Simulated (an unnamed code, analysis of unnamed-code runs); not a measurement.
# The complex V_Si-V_C (Si site 2) axial in SiC (P6_3mc) at charge −1, part 2 of 2

Wanted: the geometry of V_Si-V_C (Si site 2) axial at charge −1 in SiC (P6_3mc), and the states that it brings. We take a cell of 96 host atoms with 1 Si and 1 C taken out.

unnamed code; plane-wave PAW DFT, PBE; relaxation and single points of a defect supercell at fixed charge in a uniform background.

So far: The starting structure; Relaxing the atoms, PBE.

### Step 3. Levels and charges at this geometry

Level of this step: plane-wave PAW DFT, PBE; single point of a charged defect supercell on the structure relaxed with PBE (unnamed code).

This run also reports how far each state near the gap is spread, and the spin density at the nuclei.

Input file qm1_M1.point/input.yaml:

```yaml
crystal:
  checkpoint: "../qm1_M1.relax_smeared.run"
  host: checkpoint
total_charge: -1
basis:
  ecutwfc: 420
  xc_grid: 2
hamiltonian:
  xc: pbe
kpoints:
  mp_grid: { grid: [1, 1, 1] }
magnetization:
  spin_polarized: true
  initial_magnetization: 1
  spin_locking: { lock_magnetization: hard }
scf:
  occupations: { method: fermi_dirac, width: 0.01 }
  max_iter: 60
output:
  forces: true
  eigenvalues: true
  charged_corrections:
    epsilon: [7.02, 7.02, 7.32]
    static_epsilon: [10.34, 10.34, 11.03]
    defect_position: [0.666667, 0.5, 0.843928]
  eigenstates: { localisation: true }
  populations: true
  efg: {}
  band_densities: [{ bands: [v1, v1] }, { bands: [c1, c1] }]
  write_density: true
  write_potential: true
  volumetric_format: npy
checkpoint:
  read: "../qm1_M1.relax_smeared.run"
  write: "../qm1_M1.point.run"
  compress: false
  write_wavefunctions: false
  write_every: 100000
```

The run is started by

```
$ dft run input.yaml --threads 4 --pin off --max-ram 14131MiB --backend cpu --events-out ev --progress --plain --runs-dir out
```

Numbers of over 12 decimals in the logs are rounded to 6 here.

Log:

```text
[...]
crystal.checkpoint: the structure is that of <dir>, a `relax` run, at its step 6: its result, under pbe at a charge of -1 e; 94 atoms read, 0 with a starting moment; crystal.structure_sha256 for this input is
[...]
Crystal: 94 atoms, lattice volume = 1007.781 Å³
Basis set: ecut = 420 eV, 19671 PW (Γ), exchange–correlation on 144×144×144 points (8 copies of the dense FFT grid, shifted against one another)
Bands: 283, of which v1, the nominal top of the filled ones, is band 189 counted from 1 (188 counted from 0)
Symmetry: 1 space group operations
[...]
k-points: 1
[...]
Stability of the state it starts from, as read at its close in the collinear treatment: not read negative (Ritz values of 1 − χ₀K, real part plus size of imaginary part, from 0.74 to 1.2, by its mixing steps under no symmetry); [...]
Starting moments: Σ|m| = 1 μB on 94 of 94 sites; this step starts from the density that it was given
[...]
SCF iter   1: F=—  HF=-41678.239184 eV  |F-HF|=—  |Δ(HF+E_count)|=         —  Δρ=1.73e-7 (↑4.09e-8 ↓1.73e-7)  dr2=6.93e-10  dr2_m=7.81e-11  M=1.000 μB ∫|m|=1.169 μB  β_m=0.30  ethr=1.00e-12  ⟨swp⟩=3.0  Hψ=1324  notcnv=0
[...]
SCF iter   2: F=-41678.239184 eV  HF=-41678.239184 eV  |F-HF|=7.28e-11  |Δ(HF+E_count)|=  1.46e-11  Δρ=4.82e-8 (↑4.82e-8 ↓3.07e-8)  dr2=8.75e-11  dr2_m=1.91e-12  M=1.000 μB ∫|m|=1.169 μB  ethr=1.00e-12  ⟨swp⟩=6.0  Hψ=2052  notcnv=0
SCF 1 converged in 2 iterations: F = -41678.239184 eV  dr2 = 8.75e-11
[...]
SCF converged after 2 iterations
[...]
Magnetization: 1.0000 μB (189.0000 up, 188.0000 down)
Absolute magnetization: 1.1713 μB (∫|ρ↑−ρ↓|, with the PAW one-centre terms)
[...]
Per-site moments (μB) at R_I (Å): [(-4.490905661155268e-5, 0.781221), (-0.000103997, 0.780604), (4.766423721213994e-5, 0.779181), [... 91 left out ...]
Free energy (F): -41678.239184 eV
[...]
Internal energy: -41678.238744 eV  (E = F + TS)
E sigma→0 (E₀):  -41678.238964 eV
Entropy (-TS):   -0.000440 eV (-0.005 meV/atom)
Fermi energy:    10.371103 (↑ 10.588167, ↓ 10.371103) eV
[...]
--- Forces (eV/Å), atoms counted from 1 ---
  atom   1  Si     0.00159980    -0.00110893     0.00079685
  atom   2  Si    -0.00116844     0.00000751     0.00003181
  [... 56 atoms left out ...]
  atom  59  Si     0.00625090    -0.00324491     0.00157314
  [... 5 atoms left out ...]
  atom  65  C     -0.00102398    -0.00027089     0.00122930
  [... 4 atoms left out ...]
  atom  70  C     -0.00252911     0.00443992    -0.00083450
  [... 1 atom left out ...]
  atom  72  C     -0.00321642    -0.00011583     0.00046687
  [... 6 atoms left out ...]
  atom  79  Si    -0.00123088     0.00151115     0.00086177
  atom  80  Si    -0.00099266     0.00167214     0.00006628
  atom  81  Si     0.00060465     0.00142010     0.00102151
  [... 1 atom left out ...]
  atom  83  Si     0.00023395    -0.00776860    -0.00231699
  [... 3 atoms left out ...]
  atom  87  C     -0.00008979     0.00011559     0.00124393
  [... 1 atom left out ...]
  atom  89  C      0.00054232    -0.00109987     0.00051255
  [... 5 atoms left out ...]
  max |Σ_I F_I| component: 2.17e-6 eV/Å
--- PAW observables at the nuclei: V_zz in 10²¹ V/m², potentials from the cell's mean, atoms counted from 1 ---
  [... 116 lines on atoms farther from the defect left out ...]
  atom  59  Si V_zz =    +5.566254   η = 0.0230   by run symmetry: allowed
            electrostatic potential = -1360.852079 V   contact ρ = 12809.587467 e/Å³   contact ρ_s (e/Å³): all electrons +0.083439, valence +0.083343
  [... 10 lines on atoms farther from the defect left out ...]
  atom  65  C  V_zz =    +2.099964   η = 0.0417   by run symmetry: allowed
[...]
atom  70  C  V_zz =    +0.844892   η = 0.3634   by run symmetry: allowed
[...]
atom  72  C  V_zz =    +0.842267   η = 0.3673   by run symmetry: allowed
[...]
atom  79  Si V_zz =    -3.273306   η = 0.2672   by run symmetry: allowed
[...]
atom  80  Si V_zz =    -3.245343   η = 0.2676   by run symmetry: allowed
[...]
atom  81  Si V_zz =    +5.715159   η = 0.1519   by run symmetry: allowed
[...]
atom  83  Si V_zz =    +5.742460   η = 0.1469   by run symmetry: allowed
[...]
atom  87  C  V_zz =    -0.531952   η = 0.3017   by run symmetry: allowed
[...]
atom  89  C  V_zz =    -0.495191   η = 0.3841   by run symmetry: allowed
[...]
F Makov-Payne    = n/a  (the rows are of the electrons' constant alone; dft place-levels tells what screens the charge)
[...]
--- Band table (eV) ---
[...]
--- Löwdin populations: 94 sites ---
  site symbol       q [e]    m [muB]
     0     Si      2.9488    -0.0004
     1     Si      2.9477    -0.0004
  [... 56 atoms left out ...]
    58     Si      3.1692     0.0142
  [... 5 atoms left out ...]
    64      C      4.8526     0.5495
  [... 4 atoms left out ...]
    69      C      4.9578     0.0040
  [... 1 atom left out ...]
    71      C      4.9579     0.0040
  [... 6 atoms left out ...]
    78     Si      2.9461     0.0020
    79     Si      2.9461     0.0019
    80     Si      3.1666    -0.0106
  [... 1 atom left out ...]
    82     Si      3.1657    -0.0097
  [... 3 atoms left out ...]
    86      C      5.0022     0.1243
  [... 1 atom left out ...]
    88      C      4.9985     0.1363
  [... 5 atoms left out ...]
  spilling = 0.010088 (of n_electrons = 377.000000)
--- Band densities, each state counted as filled ---
  window                                       electrons  max residual (eV)  cut levels
  bands: [v1, v1]                    1.000000 + 1.000000             7.0e-7           0
  bands: [c1, c1]                    1.000000 + 1.000000             2.2e-6           0
```

Wall time 22 s (4 threads of Arm Neoverse V2, shared host); peak memory 1.7 GiB; 82 s of CPU time.

From eigenstates.tsv, first k-point; energies on the run's zero. The participation number counts the atoms that a state is spread over, of 94; bands count from 0.

```tsv
spin	band	energy (eV)	occupation	participation	largest share on	share
down	182	8.440	1.00	44.8	C88	0.06
down	183	8.892	1.00	53.6	C92	0.04
down	184	8.897	1.00	53.4	C91	0.05
down	185	8.956	1.00	71.3	C88	0.02
down	186	9.229	1.00	11.9	C87	0.17
down	187	10.314	1.00	6.7	C87	0.27
down	188	10.428	0.00	6.1	C65	0.38
down	189	11.035	0.00	22.2	Si81	0.12
down	190	11.110	0.00	28.9	Si59	0.11
down	191	11.289	0.00	66.0	Si54	0.03
down	192	11.414	0.00	33.8	Si81	0.10
up	183	8.795	1.00	17.1	C65	0.22
up	184	8.877	1.00	52.6	C67	0.04
up	185	8.903	1.00	50.1	C87	0.05
up	186	8.971	1.00	59.7	C87	0.04
up	187	9.825	1.00	8.9	C65	0.23
up	188	10.139	1.00	6.4	C87	0.28
up	189	11.037	0.00	21.4	Si81	0.13
up	190	11.090	0.00	23.7	Si59	0.14
up	191	11.287	0.00	66.2	Si54	0.03
up	192	11.413	0.00	32.4	Si83	0.11
up	193	11.414	0.00	29.1	Si59	0.14
```

Under PBE at the zone centre alone, the highest filled state is spin down, spread over 7 of 94 atoms, and the lowest empty one, 0.11 eV above it, is spin down, spread over 6 of 94 atoms.

Löwdin populations of the atoms near the centre, and their excess over far atoms of the same element, which can also hold differences between inequivalent host sites (the log counts sites from 0):

```tsv
atom	distance from the centre (Å)	electrons	excess
Si59	2.38	3.169	0.212
Si83	2.39	3.166	0.209
Si81	2.39	3.167	0.210
C89	2.47	4.998	0.018
C87	2.47	5.002	0.022
C65	2.53	4.853	-0.128
Si80	3.19	2.946	-0.011
Si79	3.19	2.946	-0.011
```

The largest moments in the atoms' spheres: C65 0.29, C89 0.07, C87 0.06, C64 0.02, C66 0.02, C68 0.02 μB.

Isotropic hyperfine couplings from the contact spin densities (Fermi contact term with core polarisation, no dipolar part), the largest:

```tsv
atom	isotope	distance from the centre (Å)	contact spin density (e/Å³)	A (MHz)
C65	13C	2.53	0.656	109.2
C89	13C	2.47	0.197	32.9
C87	13C	2.47	0.180	29.9
Si50	29Si	3.89	-0.147	19.3
Si57	29Si	3.21	-0.125	16.5
Si55	29Si	3.21	-0.124	16.3
Si81	29Si	2.39	-0.0912	12.0
Si83	29Si	2.39	-0.0851	11.2
Si59	29Si	2.38	0.0834	-11.0
C66	13C	4.98	0.0474	7.9
```

Spin density in the ac plane at fractional y = 0.500, through the centre, with atoms of Si and C within 0.45 Å of it.

Values in units of 1e-2 e/Å³, 13 rows by 16 columns, each cell a mean:
```
 0.0  0.0  0.0  0.0  0.0  0.0  0.0  0.0 -0.2 -0.3  0.0  0.0 -0.1  0.0  0.0  0.0
 0.0  0.0  0.0  0.0  0.0  0.0  0.0  0.0  0.0  0.0  0.0  0.0 -0.1  0.0  0.0  0.0
 0.0  0.0  0.0  0.0  0.0  0.0  0.1  0.0  0.7  0.4  0.0 -0.1 -0.1 -0.1  0.0  0.0
 0.0  0.0  0.0  0.0  0.0  0.1  1.1  2.3  7.3  2.0  0.0  0.0  0.0 -0.1  0.0 -0.1
 0.0  0.0  0.0  0.0  0.0  0.1  1.5  3.6  3.2  1.4  0.0 -0.1  0.0  0.0  0.0  0.0
 0.0  0.0  0.0  0.0  0.0  0.0  0.2  0.3  0.0  0.1 -0.1 -0.1 -0.1  0.0  0.0  0.0
 0.0  0.0  0.0  0.0  0.0  0.2  0.2  0.0  0.0  0.0  0.0  0.0  0.0  0.0  0.0  0.0
 0.0  0.0  0.0  0.0  0.2  0.3  0.3  0.1  0.0  0.0  0.0  0.0  0.0  0.0  0.0  0.0
 0.0  0.0  0.0  0.0  0.1  0.1  0.0  0.0  0.0  0.0  0.0  0.0  0.0  0.0  0.0  0.0
 0.0  0.0  0.0  0.0  0.0  0.0  0.0  0.0  0.0  0.0  0.0  0.0  0.0  0.0  0.0  0.0
 0.0  0.0  0.0  0.0  0.0  0.0  0.0  0.0 -0.1  0.0  0.0  0.0  0.0  0.0  0.0  0.0
 0.0  0.0  0.0  0.0  0.0  0.0  0.0  0.0  0.0  0.0  0.0  0.0  0.0  0.0  0.0  0.0
 0.0  0.0  0.0  0.0  0.0  0.0  0.0  0.0 -0.1 -0.2 -0.1  0.0 -0.1  0.0  0.0  0.0
```
Columns run along a (10.7 Å), rows up along c (10.1 Å). Atoms in or near the plane, at fractional coordinates: Si at (0.00, 0.50), Si at (0.33, 0.25), Si at (0.17, 0.75), Si at (0.00, 0.00), C at (0.00, 0.19), C at (0.00, 0.69), C at (0.33, 0.44), C at (0.17, 0.94), Si at (0.50, 0.51), Si at (0.83, 0.25), Si at (0.50, 0.00), C at (0.50, 0.19), C at (0.49, 0.69), C at (0.83, 0.44).

Electrostatic potential energy in the ac plane at fractional y = 0.500, through the centre, with atoms of Si and C within 0.45 Å of it. With pseudopotentials it is smooth inside the atoms' cores, unlike the true potential.

Ten even steps from '_' (-56 eV) to '@' (15 eV), each cell a mean:
```
__--**##::..++%%@@@@@@@@%%++..__--**%%@@@@@@@@@@@@@@@@%%++..
++**%%**..__--%%@@@@@@@@%%##**++**%%@@@@@@@@@@@@@@@@@@@@##**
%%%%@@%%++==##%%@@@@@@@@@@@@%%%%%%@@@@@@@@@@@@@@@@@@@@@@@@%%
@@@@@@%%####%%%%@@@@@@@@@@@@@@@@@@@@@@@@@@@@@@@@@@@@@@@@@@@@
@@@@%%**==--++##%%@@@@@@@@@@@@@@@@@@@@@@@@@@@@@@@@@@@@@@@@@@
##%%%%==____::**%%@@@@@@@@%%%%%%@@@@@@@@@@@@@@@@@@@@@@@@@@%%
..++##++..__::**%%@@@@@@@@**::::**@@@@@@@@@@@@@@@@@@@@@@##--
__--####++++**%%@@@@@@@@%%++____++@@@@@@@@@@@@@@@@@@@@@@**..
==##%%@@%%%%%%@@@@@@@@@@@@##++++##@@@@@@@@@@@@@@@@@@@@@@%%++
##%%%%@@@@@@@@@@@@@@@@@@@@%%####%%@@@@@@@@@@@@@@@@@@@@@@%%##
--++##%%@@@@@@@@@@@@@@@@%%**--::==##%%@@@@@@@@@@@@@@@@%%**--
__::**%%@@@@@@@@@@%%##%%%%==____::**%%@@@@@@@@@@%%##%%##==__
..--##%%@@@@@@@@##--..++##++::..--##%%@@@@@@@@##--..++##++..
++**%%@@@@@@@@@@**..__--%%%%****##%%@@@@@@@@@@**..__--####**
%%%%@@@@@@@@@@@@%%++==##%%@@%%%%@@@@@@@@@@@@@@%%++==##%%@@%%
@@@@@@@@@@@@@@@@%%####%%@@@@@@@@@@@@@@@@@@@@@@%%####%%%%@@@@
@@@@@@@@@@@@@@%%**----++##@@@@@@@@@@@@@@@@@@%%**--::==##@@@@
##%%@@@@@@@@@@##==____::**%%%%##%%@@@@@@@@@@##==____::**%%%%
..++%%@@@@@@@@%%++..__--**##--..++%%@@@@@@@@%%++....--**##--
__--%%@@@@@@@@%%##**++**%%**..__--%%@@@@@@@@@@##**++##%%**..
==##%%@@@@@@@@@@@@%%%%%%@@%%++==**%%@@@@@@@@@@@@%%%%%%@@%%++
##%%%%@@@@@@@@@@@@@@@@@@@@%%####%%%%@@@@@@@@@@@@@@@@@@@@%%##
--++##@@@@@@@@@@@@@@@@@@%%**----++##@@@@@@@@@@@@@@@@@@%%**--
__::**%%%%##%%@@@@@@@@@@##==____::**%%@@@@@@@@@@@@@@@@##==__
```
Columns run along a (10.7 Å; values clipped at the 3rd and 97th percentile), rows up along c (10.1 Å). Atoms in or near the plane, at fractional coordinates: Si at (0.00, 0.50), Si at (0.33, 0.25), Si at (0.17, 0.75), Si at (0.00, 0.00), C at (0.00, 0.19), C at (0.00, 0.69), C at (0.33, 0.44), C at (0.17, 0.94), Si at (0.50, 0.51), Si at (0.83, 0.25), Si at (0.50, 0.00), C at (0.50, 0.19), C at (0.49, 0.69), C at (0.83, 0.44).

Valence density in the ac plane at fractional y = 0.500, through the centre, with atoms of Si and C within 0.45 Å of it. It is the smooth field of the valence electrons, not physical close to the nuclei.

Ten even steps from '0' (0.0 e/Å³) to '9' (1.8 e/Å³), each cell a mean:
```
024688731000111011100000000111
123699731000011111000000000111
011368520000000000000000000000
001234310000000000000000000000
111122110000001100000000000001
433200110000123320000000000123
875310111001258851000000000248
985211110001269962000000000159
852100000000147841000000000136
431000000000124431000000000024
211000000111122211000000111112
011000012333320011000012343320
011100024887531011000024887531
111000025998421111000015998421
000000013785210000000013685210
000000002443100000000002443100
110000001222111100000001222111
431000011001233431000011001233
863100011102368863100011102468
973100011112369973100011112369
852000000001137852000000001137
431000000000124431000000000124
221111000000012221000000000012
012334310000110011100000000110
```
Columns run along a (10.7 Å), rows up along c (10.1 Å). Atoms in or near the plane, at fractional coordinates: Si at (0.00, 0.50), Si at (0.33, 0.25), Si at (0.17, 0.75), Si at (0.00, 0.00), C at (0.00, 0.19), C at (0.00, 0.69), C at (0.33, 0.44), C at (0.17, 0.94), Si at (0.50, 0.51), Si at (0.83, 0.25), Si at (0.50, 0.00), C at (0.50, 0.19), C at (0.49, 0.69), C at (0.83, 0.44).

From the caveats of place-levels on the PBE run of this state at the zone centre alone, each cut to its opening words:

- charge −1 (1 μB): it parts from the run at its places by a charge that spreads by about 2.5 Å along one vector (1.6 Å or more is wide), by its potential at epsilon [7.02, 7.02, [...]
- charge −1 (1 μB): its only k-point is the zone centre, where a defect's energies can be off by tenths of an eV or more
- charge −1 (1 μB): the far atoms show a dipole or second moment of the defect's charge, for which the correction takes or leaves out 0.173 eV: further moments aren't read, and [...]

### Step 4. Summary of results

| Property | Result |
| --- | --- |
| charge | −1 |
| total moment | 1.00 μB, locked in the input |
| energy gained in the first finished relaxation of this state as set up | 3.35 eV, from the randomly displaced start |
| largest displacement from the ideal sites | 0.15 Å |
| atoms nearest to the centre | Si 2.38, Si 2.39, Si 2.39, C 2.47, C 2.47, C 2.53 Å |
| correction by place-levels, image charge and alignment (PBE) | 0.68 eV |
| highest filled state at the first k-point | spin down, spread over 7 of 94 atoms |
| lowest empty state at the first k-point | 0.11 eV above it, spin down, spread over 6 of 94 atoms |
| largest contact hyperfine coupling | 109 MHz (13C, C65) |

At charge −1 the cell relaxes by 3.35 eV from its start (a figure that depends in part on that start) in its first finished relaxation; after the last one (PBE) atoms stand up to 0.15 Å from the ideal sites; at the first k-point the highest filled state is spread over 7 of 94 atoms and the lowest empty one lies 0.11 eV above it. place-levels (PBE) holds charge −1 at 1 μB, and puts (0/−1) at 1.56 eV above the valence top, with a gap of 2.22 eV. The energy fell by 3.354 eV from the randomly displaced start; against the sites as typed, C65 ends farthest off, by 0.15 Å, once the mean shift is taken out. Against a neutral run at the same places, place-levels reads the difference in charge as wide (2.52 Å where it is widest against the cell, wide from 1.61 Å); the carrier so read can be that of either run. What this leaves open: sampling at the zone centre alone can move energies of charged and open-shell states by tenths of an eV or more in cells of this size; PBE makes the gap too small and tends to spread out bound carriers.

[Logs are printed without paths, hosts, clocks, repeated set-up lines and the standing remarks that a program may print on its own settings, such as how far it seeks lower states.]

[Hosts, paths, dates, database ids (printed as entryN), source tags and the programs' standing remarks are cut or masked in the printed files.]

[A defect's name tells the site on which it was built; relaxed atoms can leave that site.]

[For some hosts the program warned that the k-mesh of the response run may be too coarse for force constants and the static dielectric constant; such warnings are not shown here.]
